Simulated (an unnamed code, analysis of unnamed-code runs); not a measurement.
# Does V_O go to the (001) surface of La2O3?

How does the energy of V_O change with depth under the (001) face of La2O3? Model: a cell of 90 host atoms with 1 O taken out, a symmetric slab with vacuum.

Method: plane-wave PAW DFT, PBE; a slab with vacuum, neutral defects, in the unnamed code.

### 1. The starting structure

The cell holds 89 atoms: 36 La and 53 O. Cell: a = 11.792 Å, b = 11.792 Å, c = 23.000 Å, α = 90.0°, β = 90.0°, γ = 120.0°. It derives from La2O3 (space group P-3m1), repeated 3×3×1. Vacuum lies along c. Nearest the centre at fractional (0.443, 0.555, 0.728): La53 at 2.35 Å, La14 at 2.35 Å, La44 at 2.35 Å, O59 at 3.13 Å, O89 at 3.13 Å, O49 at 3.14 Å, La43 at 3.69 Å, O77 at 3.93 Å.

As a file:

```xyz
89
Lattice="11.7923 0.0000 0.0000 -5.8962 10.2125 0.0000 0.0000 0.0000 23.0000" Properties=species:S:1:pos:R:3
La   -0.0065    2.2647    6.8563
La    1.9570    1.1287    9.9201
La   -0.0090    2.2635   13.0550
La    1.9570    1.1286   16.1195
O    -0.0090    2.2636   10.5859
O     1.9578    1.1292    6.2368
O    -0.0038   -0.0094    8.4001
O    -0.0088    2.2644   16.7390
O     1.9570    1.1311   12.3884
O    -0.0050   -0.0046   14.5767
La   -1.9725    5.6669    6.8562
La   -0.0089    4.5331    9.9205
La   -1.9740    5.6669   13.0562
La   -0.0067    4.5343   16.1207
O    -1.9739    5.6692   10.5878
O    -0.0074    4.5325    6.2323
O    -1.9716    3.4032    8.3976
O    -1.9741    5.6685   16.7362
O    -0.0094    4.5327   12.3899
O    -1.9782    3.3941   14.5770
La   -3.9393    9.0712    6.8564
La   -1.9735    7.9371    9.9219
La   -3.9393    9.0732   13.0559
La   -1.9762    7.9387   16.1194
O    -3.9372    9.0718   10.5889
O    -1.9734    7.9374    6.2375
O    -3.9417    6.8041    8.3975
O    -3.9399    9.0724   16.7434
O    -1.9728    7.9363   12.3925
O    -3.9414    6.8046   14.5801
La    3.9237    2.2635    6.8557
La    5.8871    1.1281    9.9204
La    3.9225    2.2638   13.0554
La    5.8888    1.1314   16.1209
O     3.9223    2.2649   10.5852
O     5.8888    1.1296    6.2351
O     3.9245   -0.0047    8.3989
O     3.9223    2.2640   16.7388
O     5.8864    1.1287   12.3881
O     3.9178   -0.0053   14.5782
La    1.9563    5.6670    6.8555
La    3.9228    4.5337    9.9205
La    1.9570    5.6681   13.0556
La    3.9200    4.5348   16.1209
O     1.9580    5.6680   10.5869
O     3.9222    4.5327    6.2367
O     1.9539    3.3990    8.3968
O     3.9237    4.5322   12.3895
O     1.9577    3.4035   14.5798
La   -0.0073    9.0720    6.8571
La    1.9575    7.9378    9.9212
La   -0.0078    9.0725   13.0565
La    1.9557    7.9349   16.1202
O    -0.0086    9.0710   10.5882
O     1.9573    7.9362    6.2349
O    -0.0082    6.8005    8.3967
O    -0.0093    9.0724   16.7366
O     1.9579    7.9390   12.3895
O    -0.0012    6.8001   14.5791
La    7.8531    2.2643    6.8576
La    9.8190    1.1280    9.9197
La    7.8535    2.2626   13.0554
La    9.8170    1.1315   16.1209
O     7.8535    2.2634   10.5840
O     9.8192    1.1281    6.2418
O     7.8499   -0.0091    8.3981
O     7.8530    2.2646   16.7469
O     9.8193    1.1281   12.3863
O     7.8524    0.0019   14.5750
La    5.8888    5.6680    6.8555
La    7.8532    4.5334    9.9211
La    5.8877    5.6678   13.0551
La    7.8514    4.5325   16.1201
O     5.8878    5.6680   10.5875
O     7.8545    4.5327    6.2351
O     5.8891    3.3998    8.3961
O     5.8863    5.6686   16.7404
O     7.8535    4.5336   12.3886
O     5.8926    3.3964   14.5796
La    3.9228    9.0689    6.8562
La    5.8887    7.9379    9.9204
La    3.9226    9.0731   13.0559
La    5.8880    7.9374   16.1196
O     3.9227    9.0724   10.5864
O     5.8881    7.9366    6.2331
O     3.9249    6.8048    8.3968
O     3.9214    9.0726   16.7357
O     5.8867    7.9375   12.3905
O     3.9182    6.7988   14.5801
```

The cell's shortest repeat is 11.8 Å.

### 2. The clean slab

The slab is cut stoichiometric, symmetric and without a dipole, at the in-plane lattice of the database's bulk structure, and all its atoms relax. Miller indices refer to pymatgen's conventional standard cell, whose axes can be ordered otherwise than in the space-group symbol.

Contents of slab/input.yaml:

```yaml
crystal:
  lattice:
    - [3.930778, 0.0, 0.0]
    - [-1.965389, 3.404154, 0.0]
    - [0.0, 0.0, 23.0]
  atoms:
    - { symbol: La, position: [0.3333333, 0.6666667, 0.3016975] }
    - { symbol: La, position: [0.6666667, 0.3333333, 0.4325654] }
    - { symbol: La, position: [0.3333333, 0.6666667, 0.5674346] }
    - { symbol: La, position: [0.6666667, 0.3333333, 0.6983025] }
    - { symbol: O, position: [0.3333333, 0.6666667, 0.4612314] }
    - { symbol: O, position: [0.6666667, 0.3333333, 0.2730315] }
    - { symbol: O, position: [0.0, 0.0, 0.3671314] }
    - { symbol: O, position: [0.3333333, 0.6666667, 0.7269685] }
    - { symbol: O, position: [0.6666667, 0.3333333, 0.5387686] }
    - { symbol: O, position: [0.0, 0.0, 0.6328686] }
basis:
  ecutwfc: 420
  xc_grid: 2
hamiltonian:
  xc: pbe
  pseudopotentials: { kind: paw, paw: { folder: soft_1 } }
kpoints:
  mp_grid: { grid: [3, 3, 1] }
scf:
  occupations: { method: fermi_dirac, width: 0.01 }
  max_iter: 80
relax:
  f_tol: 0.01
  max_steps: 100
  random_displacement: { amplitude: 0.03, seed: 1410 }
output:
  forces: true
  eigenvalues: true
```

Command:

```sh
dft run input.yaml --threads 32 --pin off --max-ram 84787MiB --backend cuda --events-out ev --progress --plain --runs-dir out --max-vram 78GiB
```

Numbers of over 12 decimals in the logs are rounded to 6 here.

Log:

```text
[...]
Engine: dft, aarch64-unknown-linux-gnu
[...]
Pseudopotential: La, paw, valence charge 11, recommended cutoff 420 eV (normal), soft_1/La.paw
Pseudopotential: O, paw, valence charge 6, recommended cutoff 420 eV (normal), soft_1/O.paw
Functional definition: PBE
[...]
Crystal: 10 atoms, lattice volume = 307.762 Å³
Basis set: ecut = 420 eV, 6077 PW (Γ), exchange–correlation on 54×54×320 points (8 copies of the dense FFT grid, shifted against one another)
Bands: 50, of which v1, the nominal top of the filled ones, is band 40 counted from 1 (39 counted from 0)
[...]
k-points: 5 of 9 (time reversal used)
[...]
Functional: x = pbe(κ = 0.804, μ = 0.219515), c = pbe(β = 0.066725)
SCF iter   1: F=—  HF=-28437.681336 eV  |F-HF|=—  |Δ(HF+E_count)|=         —  Δρ=1.19e-1  dr2=5.31e1  ethr=3.10e-3  ⟨swp⟩=7.8  Hψ=1218  notcnv=0  defer=1
[...]
SCF iter   7: F=-28423.964328 eV  HF=-28423.964328 eV  |F-HF|=1.74e-9  |Δ(HF+E_count)|=   3.17e-8  Δρ=2.18e-6  dr2=1.19e-8  ethr=1.25e-10  ⟨swp⟩=19.8  Hψ=1329  notcnv=0
SCF 5 converged in 7 iterations: F = -28423.964328 eV  dr2 = 1.19e-8
relax step   5: F+E_penalty+E_count = -28423.96432802 eV  Δ(F+E_penalty+E_count) = -3.038e-4 eV  max|allowed force component| = 9.172e-3 eV/Å  Δτ_max = 0.0097 Å  (7 SCF iters, accepted)
SCF converged after 7 iterations
Free energy (F): -28423.964328 eV
[...]
Fermi energy:    4.508524 eV
--- Per-component energies (eV) ---
[...]
--- Forces (eV/Å), atoms counted from 1 ---
[...]
--- Band table (eV; the first three rows and the last of 5) ---
[...]
--- Relaxed structure (5 steps of the walk, 4 accepted, 0 SCFs on fresh bases) ---
[...]
```

Elapsed: 2.5 s, on 1 × NVIDIA GB200 with 32 threads of Arm Neoverse V2, shared host; peak memory 1.1 GiB; 9.8 s of CPU time.

The steps of the relaxation:

```csv
step,energy less that of the first step (eV),largest force component (eV/Å)
1,0.0000,0.6923
2,0.1668,1.9093
3,-0.0385,0.0291
4,-0.0386,0.0372
5,-0.0389,0.0092
```

Relaxation step 2 was tried and not accepted.

The atoms that moved most (Å, from the sites as typed, ahead of the random displacement, the mean shift of all atoms taken out):

```csv
atom,dx,dy,dz,length
La1,0.000,0.000,-0.071,0.071
La4,0.000,0.000,0.071,0.071
O7,0.000,0.000,-0.034,0.034
O10,0.000,0.000,0.034,0.034
O6,0.000,0.000,-0.032,0.032
O8,0.000,0.000,0.032,0.032
La3,0.000,0.000,0.016,0.016
La2,0.000,0.000,-0.016,0.016
```

With the common shift taken out, atoms move by up to 0.07 Å from the bulk-cut sites, and by up to 0.07 Å along the normal.

On a dense mesh the slab's energy differs by 1 meV an atom, so the sampling is kept; the layers are compared at one sampling, where most of this error should cancel, which was not tested.

### 3. Does the supercell reconstruct?

The clean supercell is relaxed from displaced atoms, since a reconstruction that only the larger cell allows would otherwise be counted to the defect.

Contents of pristine.relax/input.yaml:

```yaml
crystal:
  lattice:
    - [11.792334, 0.0, 0.0]
    - [-5.896167, 10.212462, 0.0]
    - [0.0, 0.0, 23.0]
  atoms:
    - { symbol: La, position: [0.11014664, 0.22170818, 0.29807923] }
    - { symbol: La, position: [0.22124136, 0.11057035, 0.43134681] }
    - { symbol: La, position: [0.11012901, 0.22166512, 0.56762204] }
    - { symbol: La, position: [0.22121294, 0.11051691, 0.70088819] }
[... 80 atom lines left out ...]
    - { symbol: O, position: [0.77680416, 0.8883411, 0.46035853] }
    - { symbol: O, position: [0.8879499, 0.77727514, 0.27113678] }
    - { symbol: O, position: [0.66573124, 0.66614635, 0.36513646] }
    - { symbol: O, position: [0.77676884, 0.88830322, 0.72782968] }
    - { symbol: O, position: [0.88790775, 0.77722677, 0.53861143] }
    - { symbol: O, position: [0.66566725, 0.66610227, 0.63383135] }
basis:
  ecutwfc: 420
  xc_grid: 2
hamiltonian:
  xc: pbe
  pseudopotentials: { kind: paw, paw: { folder: soft_1 } }
kpoints:
  mp_grid: { grid: [1, 1, 1] }
scf:
  occupations: { method: fermi_dirac, width: 0.01 }
  max_iter: 80
output:
  forces: true
relax:
  f_tol: 0.015
  max_steps: 80
  random_displacement: { amplitude: 0.05, seed: 1419 }
```

Log:

```text
[...]
Crystal: 90 atoms, lattice volume = 2769.862 Å³
Basis set: ecut = 420 eV, 54077 PW (Γ), exchange–correlation on 160×160×320 points (8 copies of the dense FFT grid, shifted against one another)
Bands: 450, of which v1, the nominal top of the filled ones, is band 360 counted from 1 (359 counted from 0)
[...]
k-points: 1
[...]
SCF iter   2: F=—  HF=-255813.304824 eV  |F-HF|=—  |Δ(HF+E_count)|=    1.69e0  Δρ=4.38e-3  dr2=9.27e-1  ethr=9.00e-4  ⟨swp⟩=6.0  Hψ=1103  notcnv=0  defer=77
[...]
SCF iter   7: F=-255813.077463 eV  HF=-255813.077422 eV  |F-HF|=4.11e-5  |Δ(HF+E_count)|=   6.70e-5  Δρ=5.13e-5  dr2=6.80e-5  ethr=1.29e-8  ⟨swp⟩=4.0  Hψ=1878  notcnv=0
SCF 2 converged in 7 iterations: F = -255813.077463 eV  dr2 = 6.80e-5
[...]
SCF 3 converged in 10 iterations: F = -255815.669812 eV  dr2 = 8.09e-8
[...]
SCF 5 converged in 3 iterations: F = -255815.678840 eV  dr2 = 4.70e-8
relax step   5: F+E_penalty+E_count = -255815.67884016 eV  Δ(F+E_penalty+E_count) = -3.615e-8 eV  max|allowed force component| = 9.253e-3 eV/Å  Δτ_max = 0.0000 Å  (3 SCF iters, accepted)
SCF converged after 3 iterations
[...]
```

Wall time 4.2 s (1 × NVIDIA GB200 with 32 threads); peak memory 1.5 GiB.

Atoms end at most 0.01 Å from the small cell's positions, so the small cell's structure is at least a local minimum.

### 4. The defect, layer by layer

Each layer's defect is relaxed from random displacements, at more than one total moment, because the electrons or holes left behind may pair or not. Layer 1 is shown in full.

Contents of layer1_M0.relax/input.yaml:

```yaml
crystal:
  lattice:
    - [11.792334, 0.0, 0.0]
    - [-5.896167, 10.212462, 0.0]
    - [0.0, 0.0, 23.0]
  atoms:
    - { symbol: La, position: [0.11033148, 0.22176021, 0.29810143] }
    - { symbol: La, position: [0.22121629, 0.11052544, 0.43130853] }
    - { symbol: La, position: [0.11005371, 0.22164006, 0.56760838] }
    - { symbol: La, position: [0.22120819, 0.11050771, 0.70084879] }
    - { symbol: O, position: [0.11006511, 0.2216527, 0.46025833] }
    - { symbol: O, position: [0.22130848, 0.11056639, 0.27116731] }
    - { symbol: O, position: [-0.00078176, -0.00091983, 0.36522375] }
    - { symbol: O, position: [0.11012047, 0.22172816, 0.72778427] }
    - { symbol: O, position: [0.22133494, 0.11075307, 0.53862772] }
    - { symbol: O, position: [-0.00064791, -0.00045445, 0.63376957] }
    - { symbol: La, position: [0.11017838, 0.55489672, 0.29809555] }
    - { symbol: La, position: [0.22118394, 0.44388123, 0.43132662] }
    - { symbol: La, position: [0.11005658, 0.55490209, 0.56766186] }
    - { symbol: La, position: [0.2214275, 0.44399788, 0.70090122] }
    - { symbol: O, position: [0.11017812, 0.55512668, 0.46033986] }
    - { symbol: O, position: [0.22127851, 0.44381866, 0.27096854] }
    - { symbol: O, position: [-0.00057819, 0.333237, 0.36511447] }
    - { symbol: O, position: [0.11012505, 0.55505287, 0.72765891] }
    - { symbol: O, position: [0.2211238, 0.44383982, 0.53868932] }
    - { symbol: O, position: [-0.00157791, 0.33234629, 0.63378315] }
    - { symbol: La, position: [0.11007386, 0.88825145, 0.2981048] }
    - { symbol: La, position: [0.22124873, 0.77720106, 0.43138506] }
    - { symbol: La, position: [0.11016204, 0.88844412, 0.56764858] }
    - { symbol: La, position: [0.22109393, 0.77735496, 0.700842] }
    - { symbol: O, position: [0.11027467, 0.88830791, 0.46038617] }
    - { symbol: O, position: [0.22127078, 0.77722613, 0.27119688] }
    - { symbol: O, position: [-0.00113669, 0.66625256, 0.36510708] }
    - { symbol: O, position: [0.11007665, 0.88836913, 0.72797213] }
    - { symbol: O, position: [0.22126631, 0.77712307, 0.53880598] }
    - { symbol: O, position: [-0.00108116, 0.6663038, 0.63391839] }
    - { symbol: La, position: [0.44355744, 0.22164466, 0.29807583] }
    - { symbol: La, position: [0.55446232, 0.11045885, 0.43132185] }
    - { symbol: La, position: [0.44346635, 0.22167155, 0.56762508] }
    - { symbol: La, position: [0.55477337, 0.1107904, 0.70090665] }
    - { symbol: O, position: [0.44350377, 0.22177634, 0.46022687] }
    - { symbol: O, position: [0.55468393, 0.11060989, 0.2710924] }
    - { symbol: O, position: [0.33257713, -0.00045575, 0.3651692] }
    - { symbol: O, position: [0.4434613, 0.22169191, 0.72777388] }
    - { symbol: O, position: [0.55443189, 0.11051963, 0.53861355] }
    - { symbol: O, position: [0.33196812, -0.00052295, 0.63383608] }
    - { symbol: La, position: [0.44335208, 0.55491176, 0.29806367] }
    - { symbol: La, position: [0.55462315, 0.44393594, 0.43132396] }
    - { symbol: La, position: [0.44346188, 0.55501316, 0.56763522] }
    - { symbol: La, position: [0.55444252, 0.44404866, 0.70090721] }
    - { symbol: O, position: [0.44354085, 0.55500798, 0.4602986] }
    - { symbol: O, position: [0.55452829, 0.4438436, 0.27115933] }
    - { symbol: O, position: [0.33210776, 0.33282963, 0.36507663] }
    - { symbol: O, position: [0.55462312, 0.44378722, 0.53867541] }
    - { symbol: O, position: [0.33265131, 0.33326587, 0.63390486] }
    - { symbol: La, position: [0.44354107, 0.88832849, 0.29813436] }
    - { symbol: La, position: [0.55462886, 0.77726752, 0.43135624] }
    - { symbol: La, position: [0.44352644, 0.88837507, 0.56767179] }
    - { symbol: La, position: [0.55434063, 0.77698497, 0.7008762] }
    - { symbol: O, position: [0.44338392, 0.88822938, 0.46035741] }
    - { symbol: O, position: [0.55453613, 0.77710849, 0.27108072] }
    - { symbol: O, position: [0.33225393, 0.66590473, 0.36507185] }
    - { symbol: O, position: [0.44339164, 0.88836469, 0.72767978] }
    - { symbol: O, position: [0.55472674, 0.77738335, 0.53867392] }
    - { symbol: O, position: [0.33283352, 0.66586271, 0.63387216] }
    - { symbol: La, position: [0.77680453, 0.2217159, 0.29815586] }
    - { symbol: La, position: [0.88788753, 0.11045026, 0.43129007] }
    - { symbol: La, position: [0.77676581, 0.22155751, 0.56762503] }
    - { symbol: La, position: [0.88789076, 0.11079479, 0.70090992] }
    - { symbol: O, position: [0.77679985, 0.2216302, 0.46017467] }
    - { symbol: O, position: [0.88790351, 0.11046037, 0.27138268] }
    - { symbol: O, position: [0.66523726, -0.00088659, 0.36513386] }
    - { symbol: O, position: [0.77681747, 0.22175267, 0.72812753] }
    - { symbol: O, position: [0.88791609, 0.1104655, 0.5385338] }
    - { symbol: O, position: [0.66597716, 0.00018218, 0.63369394] }
    - { symbol: La, position: [0.77687392, 0.55500548, 0.29806629] }
    - { symbol: La, position: [0.88790756, 0.44390718, 0.43135156] }
    - { symbol: La, position: [0.77677493, 0.55498678, 0.5676143] }
    - { symbol: La, position: [0.88771363, 0.44382267, 0.7008737] }
    - { symbol: O, position: [0.77679581, 0.55501301, 0.46032421] }
    - { symbol: O, position: [0.88798889, 0.44383883, 0.27109027] }
    - { symbol: O, position: [0.66585646, 0.33291145, 0.36504922] }
    - { symbol: O, position: [0.77669688, 0.55506275, 0.72784363] }
    - { symbol: O, position: [0.88794702, 0.44393178, 0.53863369] }
    - { symbol: O, position: [0.66598678, 0.33257006, 0.63389476] }
    - { symbol: La, position: [0.77666832, 0.88801918, 0.29809647] }
    - { symbol: La, position: [0.88800384, 0.77727533, 0.43132313] }
    - { symbol: La, position: [0.77685506, 0.88843432, 0.56764885] }
    - { symbol: La, position: [0.88792193, 0.77722912, 0.70085009] }
    - { symbol: O, position: [0.77682711, 0.88836556, 0.46027693] }
    - { symbol: O, position: [0.88789331, 0.77715145, 0.27100552] }
    - { symbol: O, position: [0.66599461, 0.66631846, 0.36507741] }
    - { symbol: O, position: [0.77672943, 0.88838252, 0.72763933] }
    - { symbol: O, position: [0.88781358, 0.77723659, 0.53871598] }
    - { symbol: O, position: [0.66513391, 0.66573157, 0.63391802] }
basis:
  ecutwfc: 420
  xc_grid: 2
hamiltonian:
  xc: pbe
  pseudopotentials: { kind: paw, paw: { folder: soft_1 } }
kpoints:
  mp_grid: { grid: [1, 1, 1] }
scf:
  occupations: { method: fermi_dirac, width: 0.01 }
  max_iter: 100
output:
  forces: true
relax:
  f_tol: 0.03
  max_steps: 90
  random_displacement: { amplitude: 0.05, seed: 1411 }
```

Log:

```text
[... repeated set-up lines and file paths are left out, and long positions are rounded to six places ...]
[...]
Crystal: 89 atoms, lattice volume = 2769.862 Å³
Basis set: ecut = 420 eV, 54077 PW (Γ), exchange–correlation on 160×160×320 points (8 copies of the dense FFT grid, shifted against one another)
Bands: 446, of which v1, the nominal top of the filled ones, is band 357 counted from 1 (356 counted from 0)
[...]
k-points: 1
[...]
relax step   1: F+E_penalty+E_count = -255243.13409515 eV  Δ(F+E_penalty+E_count) = +0.000e0 eV  max|allowed force component| = 1.189e0 eV/Å  Δτ_max = 0.0000 Å  (18 SCF iters, dr2 threshold 2.25e-5 eV [...]
[...]
relax step   9: F+E_penalty+E_count = -255244.26703602 eV  Δ(F+E_penalty+E_count) = -1.831e-3 eV  max|allowed force component| = 2.448e-2 eV/Å  Δτ_max = 0.0231 Å  (6 SCF iters, dr2 threshold 1.39e-6 e [...]
[...]
relax step  10: F+E_penalty+E_count = -255244.26703645 eV  Δ(F+E_penalty+E_count) = -4.229e-7 eV  max|allowed force component| = 2.441e-2 eV/Å  Δτ_max = 0.0000 Å  (4 SCF iters, accepted)
[...]
SCF converged after 4 iterations
[...]
```

Elapsed: 9.4 s, on 1 × NVIDIA GB200 with 32 threads; peak memory 1.6 GiB; 34 s of CPU time.

(Part 1 of 2 ends here.)

[Logs are printed without paths, hosts, clocks, repeated set-up lines and the standing remarks that a program may print on its own settings, such as how far it seeks lower states.]

[Hosts, paths, dates, database ids (printed as entryN), source tags and the programs' standing remarks are cut or masked in the printed files.]

[Maps of the electrostatic potential energy from the unnamed code leave out the sawtooth potential of an applied field or a dipole correction, so their vacuum need not be flat.]
